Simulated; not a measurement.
# HgIBr (model structure) sheet: optical absorption

A sheet has no bulk dielectric constant, so the results for HgIBr (model structure) are given per area. The cell was made here by substitution or stacking, whether or not such a phase is known.

Method: DFT, PBE, plane-wave PAW, default files, scalar-relativistic, independent-particle optical response without local fields.

This is a report of a sequence of runs, with most program output left out.

**1. The structure**

The cell holds 3 atoms: 1 Hg, 1 I and 1 Br. Cell: a = 4.063 Å, b = 4.063 Å, c = 30.143 Å, α = 90.0°, β = 90.0°, γ = 60.0°. All Cd replaced by Hg in a single layer of CdIBr. Vacuum lies along c. The height across the vacuum is the one that the program set for its solve, not the one typed.

**2. Relaxation**

Spectra hang on bond lengths, so the cell is first brought to its minimum.

This step: DFT, PBE, plane-wave PAW, default files, scalar-relativistic, relaxation.

input.yaml

```yaml
crystal:
  lattice:
    - [4.06325299, 0.0, 0.0]
    - [2.03162649, 3.51888031, 0.0]
    - [0.0, 0.0, 19.25888555]
  atoms:
    - { symbol: Hg, position: [0.66666667, 0.66666667, 0.49405266] }
    - { symbol: I, position: [0.33333333, 0.33333333, 0.58233993] }
    - { symbol: Br, position: [0.0, 0.0, 0.41766007] }
  periodic: [true, true, false]
kpoints:
  mp_grid: { grid: [8, 8, 1] }
scf:
  occupations: { method: fermi_dirac, width: 0.05 }
hamiltonian:
  xc: pbe
  pseudopotentials: { kind: paw }
output:
  forces: true
  stress: true
relax:
  f_tol: 0.02
  max_steps: 50
  cell: {}
```

Command:

```sh
$ dft run input.yaml --threads 4 --pin off --max-ram 8192MiB --backend cpu --events-out ev --progress --plain --runs-dir out
```

It took 15 s on 4 threads of Intel Xeon Platinum 8375C at 2.90GHz (Ice Lake), shared host; peak memory 0.84 GiB; 57 s of CPU time.

With the open boundary the program solves in a cell lengthened to 30.1 Å along the normal; volumes below are of that cell.

Relaxation path:

```
step  energy less that of the first step (eV)  largest force component (eV/Å)  volume (Å³)
   1                                   0.0000                          0.9789       430.99
   2                                  -0.1790                          0.2387       442.42
   3                                  -0.1956                          0.0418       444.73
   4                                  -0.2213                          0.0339       459.48
   5                                  -0.2304                          0.0146       474.39
   6                                  -0.2305                          0.0039       475.96
  7*                                  -0.2316                          0.0037       475.96
```

Relaxation steps marked * repeat the geometry before them on a plane-wave basis chosen anew for their cell, so energy and pressure can jump there.

Forces are held to the 6 operations that the run works with; a distortion that breaks them can't arise in this run.

```
cell as run  before  after  change
      a (Å)   4.063  4.270  +5.1 %
      b (Å)   4.063  4.270  +5.1 %
```

The atoms that moved most (Å, along periodic axes as changes of fractional coordinates times the final cell, across vacuum about the mean position):

```
atom     dx     dy      dz  length
 Br3  0.000  0.000  -0.068   0.068
  I2  0.000  0.000   0.066   0.066
```

Final coordinates:

```xyz
3
Lattice="4.2700 0.0000 0.0000 2.1350 3.6979 0.0000 0.0000 0.0000 30.1431" Properties=species:S:1:pos:R:3
Hg    4.2700    2.4653    9.5172
I     2.1350    1.2326   11.2814
Br    0.0000    0.0000    7.9752
```

The relaxation ends with a largest force component of 0.0037 eV/Å.

**3. Ground state and bands**

The self-consistent density comes first; it also tells whether there is a gap, which decides the occupations and the need for a Drude term.

This step: DFT, PBE, plane-wave PAW, default files, scalar-relativistic, ground state.

input.yaml

```yaml
crystal:
  lattice:
    - [4.2699847239, 3.0e-09, 0.0]
    - [2.1349923593, 3.6979152462, 0.0]
    - [0.0, 0.0, 30.1431011523]
  atoms:
    - { symbol: Hg, position: [0.6666666667, 0.6666666667, 0.3157353287] }
    - { symbol: I, position: [0.3333333333, 0.3333333333, 0.3742598922] }
    - { symbol: Br, position: [0.0, 0.0, 0.2645777357] }
  periodic: [true, true, false]
kpoints:
  mp_grid: { grid: [7, 7, 1] }
  band_path:
    path:
      - [0.0, 0.0, 0.0]
      - [0.0, -0.5, 0.0]
      - [0.33333333, -0.33333333, 0.0]
      - [0.0, 0.0, 0.0]
    npoints: 20
scf:
  occupations: { method: fermi_dirac, width: 0.05 }
  n_extra_bands: 7
hamiltonian:
  xc: pbe
  pseudopotentials: { kind: paw }
output:
  forces: true
  stress: true
  populations: true
  write_bands: true
```

Wall time 8.8 s (4 threads); peak memory 1 GiB.

Numbers from this step:

| Property | Result |
| --- | --- |
| free energy | -24110.5023 eV |
| Fermi energy | -5.578 eV |
| gap by band count | 1.663 eV |
| electrons | 44 |
| symmetry operations | 6 |
| gap on the path | 1.651 eV |
| least direct gap on the path | 1.663 eV |

There is a gap, 1.65 eV on the path, so no carriers' term is needed.

The electronic bands at the labelled points (eV, zero at the Fermi level; v1 is the highest filled band, c1 the lowest empty one):

```
  point     v4     v3     v2     v1    c1    c2    c3    c4
      Γ  -1.80  -1.80  -0.83  -0.83  0.83  3.71  4.96  5.47
halfway  -2.15  -2.10  -1.57  -1.00  1.30  4.32  5.39  5.86
      M  -2.53  -2.50  -1.31  -1.09  0.82  4.37  5.90  6.33
halfway  -2.85  -2.55  -1.44  -1.29  1.12  5.03  5.79  6.24
      K  -3.08  -2.91  -1.58  -1.32  1.31  5.29  5.84  6.73
halfway  -2.65  -2.00  -1.49  -1.25  1.38  4.88  5.16  5.94
      Γ  -1.80  -1.80  -0.83  -0.83  0.83  3.71  4.96  5.47
```

**4. Spectrum**

With the density converged, the vertical transitions are summed over the zone.

This step: DFT, PBE, plane-wave PAW, default files, scalar-relativistic, independent-particle optical response without local fields.

input.yaml, the sections that differ from step 3:

```yaml
kpoints:
  mp_grid: { grid: [7, 7, 1] }
scf:
  occupations: { method: fixed }
output:
  optics:
    e_range: [0, 20]
    de: 0.05
    sigma: 0.1
    nscf_kmesh: { grid: [15, 15, 1] }
    bands: { spectra_wanted_up_to: 20 }
# crystal, hamiltonian: as in step 3
```

Elapsed: 87 s, on 4 threads; peak memory 2.1 GiB.

This step gave:

- static polarisability along x: 3.055 Å
- onset (0.5 % absorbance, or the direct gap if higher): 1.727 eV
- strongest absorbance peak: 3.439 eV
- peak absorbance: 18.35 %
- least direct gap on the mesh: 1.663 eV
- bands summed: 145
- spectra valid up to: 28.04 eV
- program's estimate of the k-sum error in Im epsilon: 0.08 %
- electrons in the f-sum: 29.44

The absorbance of the free sheet, E ∥ x or y has structure finer than the step of the table below, so its rows give means over 0.5 eV, whole bins alone (the curve runs from 0 to 20 eV). Peaks (eV: height): 3.45: 18.3, 4.55: 8.94, 5.45: 16.2, 7.20: 12.8, 7.55: 12.4, 9.30: 12.7, 10.85: 9.45.

Absorbance of the free sheet, E ∥ x or y against photon energy; means over each step:

```
photon energy (eV)  absorbance of the free sheet, E ∥ x or y (%)
               1.0                                             0
               1.5                                         0.113
               2.0                                          1.26
               2.5                                          2.41
               3.0                                          3.79
               3.5                                          12.9
               4.0                                          7.32
               4.5                                          6.77
               5.0                                          3.20
               5.5                                          12.2
               6.0                                          7.23
               6.5                                          8.22
               7.0                                          11.5
               7.5                                          10.8
               8.0                                          8.51
               8.5                                          5.95
               9.0                                          8.97
               9.5                                          10.1
              10.0                                          7.61
              10.5                                          6.77
              11.0                                          7.85
              11.5                                          5.64
              12.0                                          5.87
              12.5                                          6.82
              13.0                                          5.90
              13.5                                          5.71
              14.0                                          4.60
              14.5                                          4.04
              15.0                                          3.30
              15.5                                          3.88
              16.0                                          3.87
              16.5                                          3.83
              17.0                                          4.16
              17.5                                          4.54
              18.0                                          4.09
              18.5                                          3.85
              19.0                                          3.65
              19.5                                          3.13
```

The Im polarisability per area, E ∥ x or y has structure finer than the step of the table below, so its rows give means over 0.5 eV, whole bins alone (the curve runs from 0 to 20 eV). Peaks (eV: height): 3.45: 10.3, 5.45: 5.63, 7.20: 3.23, 9.30: 2.46.

The Im polarisability per area, E ∥ x or y by photon energy; means over each step:

photon energy (eV), Im polarisability per area, E ∥ x or y (Å) and a bar:
```
      1.0        0.0 
      1.5        0.1 
      2.0        1.0 ####
      2.5        1.5 #######
      3.0        2.1 #########
      3.5        6.8 ##############################
      4.0        3.1 ##############
      4.5        2.6 ###########
      5.0        1.0 #####
      5.5        4.0 ##################
      6.0        2.0 #########
      6.5        2.2 #########
      7.0        2.9 #############
      7.5        2.5 ###########
      8.0        1.8 ########
      8.5        1.2 #####
      9.0        1.7 ########
      9.5        1.9 ########
     10.0        1.3 ######
     10.5        1.1 #####
     11.0        1.2 #####
     11.5        0.8 ####
     12.0        0.8 ####
     12.5        0.9 ####
     13.0        0.8 ###
     13.5        0.7 ###
     14.0        0.5 ##
     14.5        0.5 ##
     15.0        0.4 ##
     15.5        0.4 ##
     16.0        0.4 ##
     16.5        0.4 ##
     17.0        0.4 ##
     17.5        0.4 ##
     18.0        0.4 ##
     18.5        0.3 #
     19.0        0.3 #
     19.5        0.3 #
```

Table of Re polarisability per area, E ∥ x or y by photon energy:

```
photon energy (eV)  Re polarisability per area, E ∥ x or y (Å)
                 0                                        3.06
                 1                                        3.29
                 2                                        4.30
                 3                                        4.43
                 4                                       0.220
                 5                                        1.55
                 6                                      0.0158
                 7                                       0.466
                 8                                       -1.25
                 9                                      0.0710
                10                                      -0.692
                11                                      -0.908
                12                                      -0.368
                13                                      -0.641
                14                                      -0.570
                15                                      -0.458
                16                                      -0.406
                17                                      -0.299
                18                                      -0.363
                19                                      -0.362
                20                                      -0.297
```

**5. Static response with local fields**

A static field by perturbation theory: the induced potential is included, and the Born charges come with it.

This step: DFT, PBE, plane-wave PAW, default files, scalar-relativistic, static field response by perturbation theory with local fields.

input.yaml: that of step 4 with these lines changed.

```diff
@@ -17,8 +17,2 @@
   pseudopotentials: { kind: paw }
-output:
-  optics:
-    e_range: [0, 20]
-    de: 0.05
-    sigma: 0.1
-    nscf_kmesh: { grid: [15, 15, 1] }
-    bands: { spectra_wanted_up_to: 20 }
+dielectric: {}
```

The job ended after 42 s (4 threads; peak memory 1.7 GiB).

Read-outs, printed or worked out from the files:

```
static polarisability along x : 2.801 Å
```

Polarisability per area with local fields (Å):

```
2.80 0.00 0.00
0.00 2.80 0.00
0.00 0.00 0.41
```

Diagonal elements. Born, by row:

```
atom  Z*xx (e)  Z*yy (e)  Z*zz (e)
 Hg1     3.266     3.266     0.362
  I2    -1.725    -1.725     -0.16
 Br3    -1.541    -1.541    -0.201
```

The principal values of the polarisability per area with local fields are 0.41, 2.80 and 2.80 Å.

**6. Outcome**

| Property | Result |
| --- | --- |
| gap on the path | 1.65 eV |
| least direct gap on the path | 1.66 eV |
| static polarisability along x | 3.06 Å |
| onset (0.5 % absorbance, or the direct gap if higher) | 1.73 eV |
| strongest absorbance peak | 3.44 eV |
| peak absorbance | 18.3 % |
| static polarisability along x (static response with local fields) | 2.80 Å |

In words: At this level (PBE, independent particles) the HgIBr sheet has a static in-plane polarisability of 3.06 Å (2.80 Å with local fields) and absorbs 2.1 % of green light at normal incidence. The gap on the path, 1.65 eV, is indirect by a hair: the least direct gap lies 12 meV higher. In the base run the highest peak of the absorbance is 18.3 % of normally incident light, at 3.44 eV (E ∥ x, up to 20 eV). With local fields and the functional's kernel the static response is 2.80 against 3.06 for independent particles (-8 %). In the base spectrum excitons and phonon-assisted transitions are missing, and so are local fields; PBE gaps are as a rule too small, which pulls the onset down and the polarisability up, while the missing spin-orbit coupling works the other way with such heavy atoms. In the base run ε includes the program's bounded estimate of what the bands above those summed add. Spin-orbit coupling is left out although heavy atoms are present. In the base run the cell is 30.1 Å high, and the in-plane polarisability is (ε − 1) times that height over 4π; a run in another cell uses its own height.

[Logs are printed without paths, hosts, clocks, repeated set-up lines and the standing remarks that a program may print on its own settings, such as how far it seeks lower states.]

[Hosts, paths, dates, database ids (printed as entryN), source tags and the programs' standing remarks are cut or masked in the printed files.]
